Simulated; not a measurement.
## H_O (−1) in a 72-atom cell of SiO2 (P3_221)

Wanted: the geometry of H_O at charge −1 in SiO2 (P3_221), and the states that it brings. We take a cell of 72 host atoms with 1 O taken out and 1 H put in.

Program: an electronic-structure code. Level of theory: plane-wave PAW DFT, PBEsol and r2SCAN; relaxation and single points of a defect supercell at fixed charge in a uniform background. Results are calculated unless marked as measured.

Most raw output is cut from this account.

## (1) The starting structure

The cell holds 72 atoms: 24 Si, 47 O and 1 H. Its edges and angles: a = 9.896 Å, b = 9.896 Å, c = 10.882 Å, α = 90.0°, β = 90.0°, γ = 120.0°. It derives from SiO2 (space group P3_221). Nearest the centre at fractional (0.294, 0.427, 0.441): H5 at 0.00 Å, Si11 at 1.62 Å, Si21 at 1.62 Å, O17 at 2.63 Å, O25 at 2.64 Å, O7 at 2.64 Å, O27 at 2.65 Å, O15 at 2.67 Å. The cell carries charge −1.

The host's dielectric constants go in as inputs: (2.49, 2.49, 2.52) for the electrons alone, (4.62, 4.62, 4.85) with the ions, from a response run on this crystal (DFPT, PBEsol) at that run's own cell.

The cell's shortest repeat is 9.9 Å.

## (2) Relaxation, PBEsol

Each atom starts 0.05 Å or so off its site in a random direction. Forces are taken at one point at (¼, ¼, ¼). The cell holds 1 electron more than the neutral one, with a uniform background that keeps it neutral on the whole.

Contents of qm1.relax/input.yaml:

```yaml
crystal:
  lattice:
    - [9.89597334, 0.0, 0.0]
    - [-4.94798667, 8.57016431, 0.0]
    - [0.0, 0.0, 10.88247842]
  atoms:
    - { symbol: Si, position: [0.0, 0.23518716, 0.16666667] }
    - { symbol: Si, position: [0.26481284, 0.26481284, 0.0] }
    - { symbol: Si, position: [0.23518716, 0.0, 0.33333333] }
    - { symbol: O, position: [0.0728039, 0.36653248, 0.27390324] }
    - { symbol: H, position: [0.29372858, 0.4271961, 0.44056991] }
    - { symbol: O, position: [0.13346752, 0.20627142, 0.10723658] }
    - { symbol: O, position: [0.20627142, 0.13346752, 0.39276342] }
    - { symbol: O, position: [0.4271961, 0.29372858, 0.05943009] }
    - { symbol: O, position: [0.36653248, 0.0728039, 0.22609676] }
    - { symbol: Si, position: [0.0, 0.23518716, 0.66666667] }
    - { symbol: Si, position: [0.26481284, 0.26481284, 0.5] }
    - { symbol: Si, position: [0.23518716, 0.0, 0.83333333] }
    - { symbol: O, position: [0.0728039, 0.36653248, 0.77390324] }
    - { symbol: O, position: [0.29372858, 0.4271961, 0.94056991] }
    - { symbol: O, position: [0.13346752, 0.20627142, 0.60723658] }
    - { symbol: O, position: [0.20627142, 0.13346752, 0.89276342] }
    - { symbol: O, position: [0.4271961, 0.29372858, 0.55943009] }
    - { symbol: O, position: [0.36653248, 0.0728039, 0.72609676] }
    - { symbol: Si, position: [0.0, 0.73518716, 0.16666667] }
    - { symbol: Si, position: [0.26481284, 0.76481284, 0.0] }
    - { symbol: Si, position: [0.23518716, 0.5, 0.33333333] }
    - { symbol: O, position: [0.0728039, 0.86653248, 0.27390324] }
    - { symbol: O, position: [0.29372858, 0.9271961, 0.44056991] }
    - { symbol: O, position: [0.13346752, 0.70627142, 0.10723658] }
    - { symbol: O, position: [0.20627142, 0.63346752, 0.39276342] }
    - { symbol: O, position: [0.4271961, 0.79372858, 0.05943009] }
    - { symbol: O, position: [0.36653248, 0.5728039, 0.22609676] }
    - { symbol: Si, position: [0.0, 0.73518716, 0.66666667] }
    - { symbol: Si, position: [0.26481284, 0.76481284, 0.5] }
    - { symbol: Si, position: [0.23518716, 0.5, 0.83333333] }
    - { symbol: O, position: [0.0728039, 0.86653248, 0.77390324] }
    - { symbol: O, position: [0.29372858, 0.9271961, 0.94056991] }
    - { symbol: O, position: [0.13346752, 0.70627142, 0.60723658] }
    - { symbol: O, position: [0.20627142, 0.63346752, 0.89276342] }
    - { symbol: O, position: [0.4271961, 0.79372858, 0.55943009] }
    - { symbol: O, position: [0.36653248, 0.5728039, 0.72609676] }
    - { symbol: Si, position: [0.5, 0.23518716, 0.16666667] }
    - { symbol: Si, position: [0.76481284, 0.26481284, 0.0] }
    - { symbol: Si, position: [0.73518716, 0.0, 0.33333333] }
    - { symbol: O, position: [0.5728039, 0.36653248, 0.27390324] }
    - { symbol: O, position: [0.79372858, 0.4271961, 0.44056991] }
    - { symbol: O, position: [0.63346752, 0.20627142, 0.10723658] }
    - { symbol: O, position: [0.70627142, 0.13346752, 0.39276342] }
    - { symbol: O, position: [0.9271961, 0.29372858, 0.05943009] }
    - { symbol: O, position: [0.86653248, 0.0728039, 0.22609676] }
    - { symbol: Si, position: [0.5, 0.23518716, 0.66666667] }
    - { symbol: Si, position: [0.76481284, 0.26481284, 0.5] }
    - { symbol: Si, position: [0.73518716, 0.0, 0.83333333] }
    - { symbol: O, position: [0.5728039, 0.36653248, 0.77390324] }
    - { symbol: O, position: [0.79372858, 0.4271961, 0.94056991] }
    - { symbol: O, position: [0.63346752, 0.20627142, 0.60723658] }
    - { symbol: O, position: [0.70627142, 0.13346752, 0.89276342] }
    - { symbol: O, position: [0.9271961, 0.29372858, 0.55943009] }
    - { symbol: O, position: [0.86653248, 0.0728039, 0.72609676] }
    - { symbol: Si, position: [0.5, 0.73518716, 0.16666667] }
    - { symbol: Si, position: [0.76481284, 0.76481284, 0.0] }
    - { symbol: Si, position: [0.73518716, 0.5, 0.33333333] }
    - { symbol: O, position: [0.5728039, 0.86653248, 0.27390324] }
    - { symbol: O, position: [0.79372858, 0.9271961, 0.44056991] }
    - { symbol: O, position: [0.63346752, 0.70627142, 0.10723658] }
    - { symbol: O, position: [0.70627142, 0.63346752, 0.39276342] }
    - { symbol: O, position: [0.9271961, 0.79372858, 0.05943009] }
    - { symbol: O, position: [0.86653248, 0.5728039, 0.22609676] }
    - { symbol: Si, position: [0.5, 0.73518716, 0.66666667] }
    - { symbol: Si, position: [0.76481284, 0.76481284, 0.5] }
    - { symbol: Si, position: [0.73518716, 0.5, 0.83333333] }
    - { symbol: O, position: [0.5728039, 0.86653248, 0.77390324] }
    - { symbol: O, position: [0.79372858, 0.9271961, 0.94056991] }
    - { symbol: O, position: [0.63346752, 0.70627142, 0.60723658] }
    - { symbol: O, position: [0.70627142, 0.63346752, 0.89276342] }
    - { symbol: O, position: [0.9271961, 0.79372858, 0.55943009] }
    - { symbol: O, position: [0.86653248, 0.5728039, 0.72609676] }
  host:
    repeats: [2, 2, 2]
    atoms:
      - { symbol: Si, position: [0.0, 0.47037431, 0.33333333] }
      - { symbol: Si, position: [0.52962569, 0.52962569, 0.0] }
      # ... 7 more atoms of the perfect host
total_charge: -1
basis:
  ecutwfc: 420
  xc_grid: 2
hamiltonian:
  xc: pbesol
kpoints:
  mp_grid: { grid: [1, 1, 1], shift: [0.25, 0.25, 0.25] }
scf:
  occupations: { method: fixed }
  max_iter: 80
output:
  forces: true
  charged_corrections:
    epsilon: [2.49, 2.49, 2.52]
    static_epsilon: [4.62, 4.62, 4.85]
    defect_position: [0.293451, 0.427731, 0.440576]
relax:
  f_tol: 0.02
  max_steps: 80
  random_displacement: { amplitude: 0.05, seed: 2069 }
checkpoint:
  write: "../qm1.relax.run"
  compress: false
  write_wavefunctions: true
  write_every: 100000
```

Started as:

```
$ dft run input.yaml --threads 8 --pin off --max-ram 22609MiB --backend cpu --events-out ev --progress --plain --runs-dir out
```

It took 2.7 min on 8 threads of Arm Neoverse V2, shared host; peak memory 1.6 GiB.

Step by step (22 of 31):

| step | energy less that of the first step (eV) | largest force component (eV/Å) |
| --- | --- | --- |
| 1 | 0.0000 | 3.6560 |
| 2 | -2.3861 | 2.3288 |
| 4 | -4.4585 | 0.5767 |
| 5 | -4.6214 | 0.4828 |
| 7 | -4.7737 | 0.5207 |
| 8 | -4.8027 | 0.3696 |
| 10 | -4.8305 | 0.2495 |
| 11 | -4.8419 | 0.1073 |
| 12 | -4.8684 | 0.1882 |
| 14 | -4.9593 | 0.5008 |
| 15 | -5.0553 | 0.7014 |
| 17 | -5.4659 | 1.0429 |
| 18 | -5.6199 | 0.8437 |
| 20 | -5.8674 | 0.3319 |
| 21 | -5.8973 | 0.4809 |
| 22 | -5.9297 | 0.1622 |
| 24 | -5.9366 | 0.0605 |
| 25 | -5.9350 | 0.0752 |
| 27 | -5.9374 | 0.1246 |
| 28 | -5.9396 | 0.0947 |
| 30 | -5.9402 | 0.0322 |
| 31 | -5.9404 | 0.0083 |

Relaxation steps 25, 27 were tried and not accepted.

The atoms that moved most (Å, from the sites as typed, ahead of the random displacement, the mean shift of all atoms taken out):

| atom | dx | dy | dz | length |
| --- | --- | --- | --- | --- |
| H5 | 0.535 | 1.462 | -0.175 | 1.567 |
| Si21 | 0.418 | -0.049 | 0.304 | 0.519 |
| O25 | 0.079 | -0.298 | 0.298 | 0.429 |
| O4 | 0.234 | -0.039 | 0.191 | 0.305 |
| Si11 | -0.156 | 0.090 | -0.209 | 0.276 |
| O51 | -0.212 | -0.051 | -0.121 | 0.249 |
| O23 | 0.047 | -0.203 | -0.130 | 0.246 |
| O44 | -0.020 | 0.154 | 0.170 | 0.230 |

The largest force component ends at 0.0083 eV/Å, within the tolerance of 0.02 eV/Å. The energy fell by 5.94 eV, counted from the randomly displaced start.

Neighbours of H5 at the end:

| atom | distance (Å) |
| --- | --- |
| Si21 | 1.542 |
| O27 | 2.319 |
| O25 | 2.342 |
| O35 | 2.615 |
| O61 | 2.615 |
| O69 | 2.675 |
| O58 | 2.825 |
| Si11 | 2.836 |

Among the bonds that opened: H5–Si11 1.62 to 2.84 Å.

Among the atoms that came to bonding distance: Si11–Si21 2.45 Å (from 3.08).

## (3) Levels and charges at this geometry

The relaxed structure is kept and the sampling changed to a 2×2×2 shifted mesh. This run also reports how far each state near the gap is spread.

The sampling is now a 2×2×2 shifted mesh.

Contents of qm1.point/input.yaml:

```yaml
crystal:
  checkpoint: "../qm1.relax.run"
  host: checkpoint
total_charge: -1
basis:
  ecutwfc: 420
  xc_grid: 2
hamiltonian:
  xc: pbesol
kpoints:
  mp_grid: { grid: [2, 2, 2], shift: [0.5, 0.5, 0.5] }
scf:
  occupations: { method: fermi_dirac, width: 0.01 }
  max_iter: 80
output:
  forces: true
  eigenvalues: true
  charged_corrections:
    epsilon: [2.49, 2.49, 2.52]
    static_epsilon: [4.62, 4.62, 4.85]
    defect_position: [0.293451, 0.427731, 0.440576]
  eigenstates: { localisation: true }
  populations: true
  band_densities: [{ bands: [v1, v1] }, { bands: [c1, c1] }]
  write_density: true
  write_potential: true
  volumetric_format: npy
  elf: true
checkpoint:
  read: "../qm1.relax.run"
  write: "../qm1.point.run"
  compress: false
  write_wavefunctions: false
  write_every: 100000
```

Elapsed: 47 s, on 8 threads; peak memory 4.4 GiB.

Under PBEsol at a 2×2×2 shifted mesh the largest force component on this structure is 0.01 eV/Å.

From eigenstates.tsv, first k-point; energies on the run's zero. The participation number counts the atoms that a state is spread over, of 72; bands count from 0.

| spin | band | energy (eV) | occupation | participation | largest share on | share |
| --- | --- | --- | --- | --- | --- | --- |
| both | 184 | 2.211 | 2.00 | 9.8 | O17 | 0.22 |
| both | 185 | 2.264 | 2.00 | 11.0 | O25 | 0.24 |
| both | 186 | 2.422 | 2.00 | 8.1 | O4 | 0.29 |
| both | 187 | 2.496 | 2.00 | 3.8 | O4 | 0.49 |
| both | 188 | 2.722 | 2.00 | 9.1 | O27 | 0.21 |
| both | 189 | 4.837 | 2.00 | 5.5 | H5 | 0.34 |
| both | 190 | 8.742 | 0.00 | 57.9 | Si11 | 0.04 |
| both | 191 | 8.859 | 0.00 | 17.4 | Si11 | 0.15 |
| both | 192 | 9.343 | 0.00 | 55.1 | O32 | 0.03 |
| both | 193 | 9.601 | 0.00 | 56.2 | O14 | 0.03 |
| both | 194 | 9.686 | 0.00 | 59.5 | O67 | 0.03 |

Under PBEsol at the first k-point of a 2×2×2 shifted mesh, the highest filled state is spread over 5 of 72 atoms, and the lowest empty one, 3.90 eV above it, is spread over 58 of 72 atoms.

Valence electrons by atom (Löwdin), nearest atoms first, with the excess over far atoms of the same element, which can also hold differences between inequivalent host sites (the log counts sites from 0):

| atom | distance from the centre (Å) | electrons | excess |
| --- | --- | --- | --- |
| Si21 | 1.16 | 2.861 | 0.620 |
| Si11 | 1.42 | 2.747 | 0.506 |
| H5 | 1.57 | 1.232 | - |
| O25 | 2.34 | 6.770 | -0.008 |
| O4 | 2.38 | 6.781 | 0.004 |
| O17 | 2.42 | 6.773 | -0.005 |
| O15 | 2.57 | 6.770 | -0.008 |
| O27 | 2.67 | 6.775 | -0.003 |

Smooth density of the highest filled band in the ab plane at fractional z = 0.441, through the centre, with atoms of H and Si and O within 0.45 Å of it.

Ten steps, logarithmic in the rise over the least value, from '_' (0.00 Å⁻³) to '@' (0.61 Å⁻³), each cell a mean:
```
________..______________________________________________
______________....______________________________________
______________....______________________________________
________________________________________________________
________________________________________________________
________________..________..::....______________________
______________..::____..--------::..____________________
________..__::--::__::==****++==::..____________________
______..----++++::::++##%%%%**==::____..________________
____..--**++++--..==##@@@@%%++--..______________________
__..::==++::..__::++##%%##**--..________________________
____..::..__..__..==++++==::..__________________________
__________::----::..____________________________________
________::==++**++==--..________________________________
______..--++######**==::________________________________
______::==**##%%##**==::________________________________
____..--++**####**==::__________________________________
____..--==++++==--::____________________________________
____..::--::..__________________________________________
__________..::..________________________________________
__________....__________________________________________
__________....__________________________________________
________..::..__________________________________________
______........__________________________________________
```
Columns run along a (9.9 Å), rows up along b (9.9 Å). Atoms in or near the plane, at fractional coordinates: H at (0.43, 0.60), Si at (0.25, 0.28), O at (0.29, 0.90), O at (0.20, 0.60), O at (0.79, 0.42), O at (0.79, 0.93).

Smooth density of the lowest empty band in the ab plane at fractional z = 0.441, through the centre, with atoms of H and Si and O within 0.45 Å of it.

Values in units of 1e-2 Å⁻³, 13 rows by 16 columns, each cell a mean:
```
0.1 0.1 0.2 0.1 0.3 0.3 0.0 0.1 0.1 0.1 0.2 0.1 0.9 0.5 0.0 0.1
0.1 0.2 0.1 0.2 1.0 0.2 0.1 0.1 0.1 0.1 0.1 0.2 0.9 0.2 0.2 0.1
0.1 0.2 0.1 0.1 0.1 0.2 0.2 0.1 0.1 0.1 0.2 0.2 0.2 0.3 0.2 0.1
0.2 0.2 0.2 0.2 0.1 0.1 0.1 0.1 0.1 0.2 0.3 0.2 0.1 0.1 0.2 0.2
0.2 0.1 0.2 1.1 0.3 0.1 0.2 0.1 0.1 0.1 0.1 0.3 0.1 0.1 0.2 0.2
0.1 0.0 0.7 1.9 0.3 0.4 0.3 0.1 0.1 0.1 0.0 0.1 0.1 0.1 0.1 0.1
0.1 0.0 0.1 0.6 1.2 0.6 0.2 0.1 0.1 0.1 0.2 0.1 0.2 0.2 0.0 0.1
0.1 0.2 0.6 1.2 0.8 0.4 0.4 0.2 0.1 0.2 0.2 0.2 1.6 0.3 0.1 0.1
0.1 0.3 0.7 0.6 0.5 0.9 0.5 0.2 0.1 0.2 0.1 0.1 0.2 0.2 0.2 0.1
0.2 0.3 0.4 0.2 0.4 0.5 0.2 0.1 0.2 0.2 0.3 0.2 0.2 0.2 0.2 0.1
0.1 0.2 0.1 0.1 0.1 0.1 0.1 0.2 0.2 0.2 0.1 0.1 0.1 0.1 0.2 0.1
0.1 0.1 0.2 0.4 0.1 0.1 0.2 0.2 0.1 0.1 0.1 0.3 0.1 0.1 0.1 0.1
0.1 0.1 0.2 0.1 0.1 0.1 0.1 0.1 0.1 0.1 0.1 0.1 0.1 0.1 0.0 0.1
```
Columns run along a (9.9 Å), rows up along b (9.9 Å). Atoms in or near the plane, at fractional coordinates: H at (0.43, 0.60), Si at (0.25, 0.28), O at (0.29, 0.90), O at (0.20, 0.60), O at (0.79, 0.42), O at (0.79, 0.93).

ELF in the ab plane at fractional z = 0.441, through the centre, with atoms of H and Si and O within 0.45 Å of it. It is the smooth field of the valence electrons, not physical close to the nuclei.

Values in units of 1e-1, 13 rows by 16 columns, each cell a mean:
```
0.1 0.7 1.5 4.4 7.1 8.0 6.5 0.8 0.1 0.5 1.3 5.4 6.5 7.3 6.6 0.9
0.3 0.2 2.9 7.5 6.4 7.2 2.6 0.5 0.2 0.2 2.7 7.3 7.3 6.9 2.3 0.8
0.4 0.3 2.8 6.1 5.7 2.9 1.1 0.8 0.2 0.2 1.8 4.4 4.0 2.1 1.6 1.8
0.1 0.3 1.7 4.1 5.2 2.7 0.8 2.4 2.4 0.4 1.9 5.4 6.5 2.9 0.8 0.6
0.1 2.0 6.4 7.2 7.2 2.7 6.5 9.6 6.1 1.1 6.2 8.1 7.0 2.0 0.2 0.1
0.6 6.2 8.1 7.0 5.2 5.9 9.8 9.4 2.6 2.7 7.0 6.3 3.0 2.6 3.0 0.7
0.6 4.5 5.7 4.7 3.9 5.9 5.0 2.1 0.2 1.1 2.2 3.2 6.5 8.0 7.1 1.2
0.1 0.3 1.6 6.6 9.2 8.0 2.4 0.5 0.2 0.2 2.3 7.2 5.6 7.4 4.2 0.3
0.1 0.4 4.2 9.2 8.7 5.5 2.3 1.8 0.4 0.2 2.9 7.0 7.2 4.3 1.1 0.6
0.1 0.7 3.4 4.0 3.2 2.0 1.5 1.0 0.1 0.3 1.5 3.0 3.3 1.8 1.0 0.4
0.1 0.7 3.8 7.3 7.1 2.4 0.3 0.1 0.1 0.8 4.5 7.7 7.0 2.1 0.3 0.1
0.2 3.0 7.6 8.0 6.1 1.5 0.4 0.1 0.2 3.4 7.7 7.7 4.7 1.1 0.9 0.3
0.3 4.3 6.7 4.9 2.8 4.5 4.5 0.8 0.3 3.9 5.7 3.6 3.6 6.3 6.3 1.5
```
Columns run along a (9.9 Å), rows up along b (9.9 Å). Atoms in or near the plane, at fractional coordinates: H at (0.43, 0.60), Si at (0.25, 0.28), O at (0.29, 0.90), O at (0.20, 0.60), O at (0.79, 0.42), O at (0.79, 0.93).

## (4) Single point on the relaxed structure, r2SCAN

r2SCAN on the same structure is run to see how far the result rests on the functional, though not on the errors that semilocal functionals share; the sampling changes too, to one point at (¼, ¼, ¼), so differences hold both changes.

The sampling is now one point at (¼, ¼, ¼).

Contents of qm1.r2scan/input.yaml:

```yaml
crystal:
  checkpoint: "../qm1.relax.run"
  host: checkpoint
total_charge: -1
basis:
  ecutwfc: 500
  xc_grid: 2
hamiltonian:
  xc: r2scan
kpoints:
  mp_grid: { grid: [1, 1, 1], shift: [0.25, 0.25, 0.25] }
scf:
  occupations: { method: fermi_dirac, width: 0.01 }
  max_iter: 80
output:
  forces: true
  eigenvalues: true
  charged_corrections:
    epsilon: [2.49, 2.49, 2.52]
    static_epsilon: [4.62, 4.62, 4.85]
    defect_position: [0.293451, 0.427731, 0.440576]
checkpoint:
  write: "../qm1.r2scan.run"
  compress: false
  write_wavefunctions: false
  write_every: 100000
```

Elapsed: 36 s, on 8 threads; peak memory 2.1 GiB; 2.3 min of CPU time.

Under r2SCAN at one point at (¼, ¼, ¼) the largest force component on this structure is 0.24 eV/Å, so it isn't at rest in these settings. Filled and empty levels lie 4.50 eV apart, against 3.91 eV under PBEsol at the same k-points.

From the caveats of place-levels on the PBEsol run of this state at a 2×2×2 shifted mesh, each cut to its opening words:

- charge −1: it parts from the run at its places by a charge that spreads by about 1.6 Å along one vector (1.5 Å or more is wide), by its potential at epsilon [2.49, 2.49, [...]
- charge −1: its displacements don't fall off away from the defect: farther atoms stand 0.071 Å off the host's places

## (5) Summary of results

| Item | Value |
| --- | --- |
| charge | −1 |
| total moment | none, the run has no spin polarisation |
| energy gained in the first finished relaxation of this state as set up | 5.94 eV, from the randomly displaced start |
| largest displacement from the ideal sites (PBEsol) | 1.57 Å |
| neighbours of H5 (PBEsol) | Si 1.54, O 2.32, O 2.34, O 2.61, O 2.62, O 2.68 Å |
| move of H5 off its site | 1.57 Å |
| highest filled state at the first k-point | spread over 5 of 72 atoms |
| lowest empty state at the first k-point | 3.90 eV above it, spread over 58 of 72 atoms |

In words: At charge −1 the cell relaxes by 5.94 eV from its start (a figure that depends in part on that start) in its first finished relaxation; after the last one (PBEsol) atoms stand up to 1.57 Å from the ideal sites; at the first k-point the highest filled state is spread over 5 of 72 atoms and the lowest empty one lies 3.90 eV above it. place-levels (PBEsol) holds charge −1 at 0 μB, and puts (0/−1) at 3.78 eV above the valence top, with a gap of 5.72 eV. The energy fell by 5.940 eV from the randomly displaced start; against the sites as typed, H5 ends farthest off, by 1.57 Å, once the mean shift is taken out. H5 ends 1.57 Å from where it was put, so the defect's name tells the start alone. Against a neutral run at the same places, place-levels reads the difference in charge as wide (1.58 Å where it is widest against the cell, wide from 1.48 Å); the carrier so read can be that of either run. Limits: PBEsol makes the gap too small and tends to spread out bound carriers.

[Logs are printed without paths, hosts, clocks, repeated set-up lines and the standing remarks that a program may print on its own settings, such as how far it seeks lower states.]

[Hosts, paths, dates, database ids (printed as entryN), source tags and the programs' standing remarks are cut or masked in the printed files.]

[A defect's name tells the site on which it was built; relaxed atoms can leave that site.]

[For some hosts the program warned that the k-mesh of the response run may be too coarse for force constants and the static dielectric constant; such warnings are not shown here.]
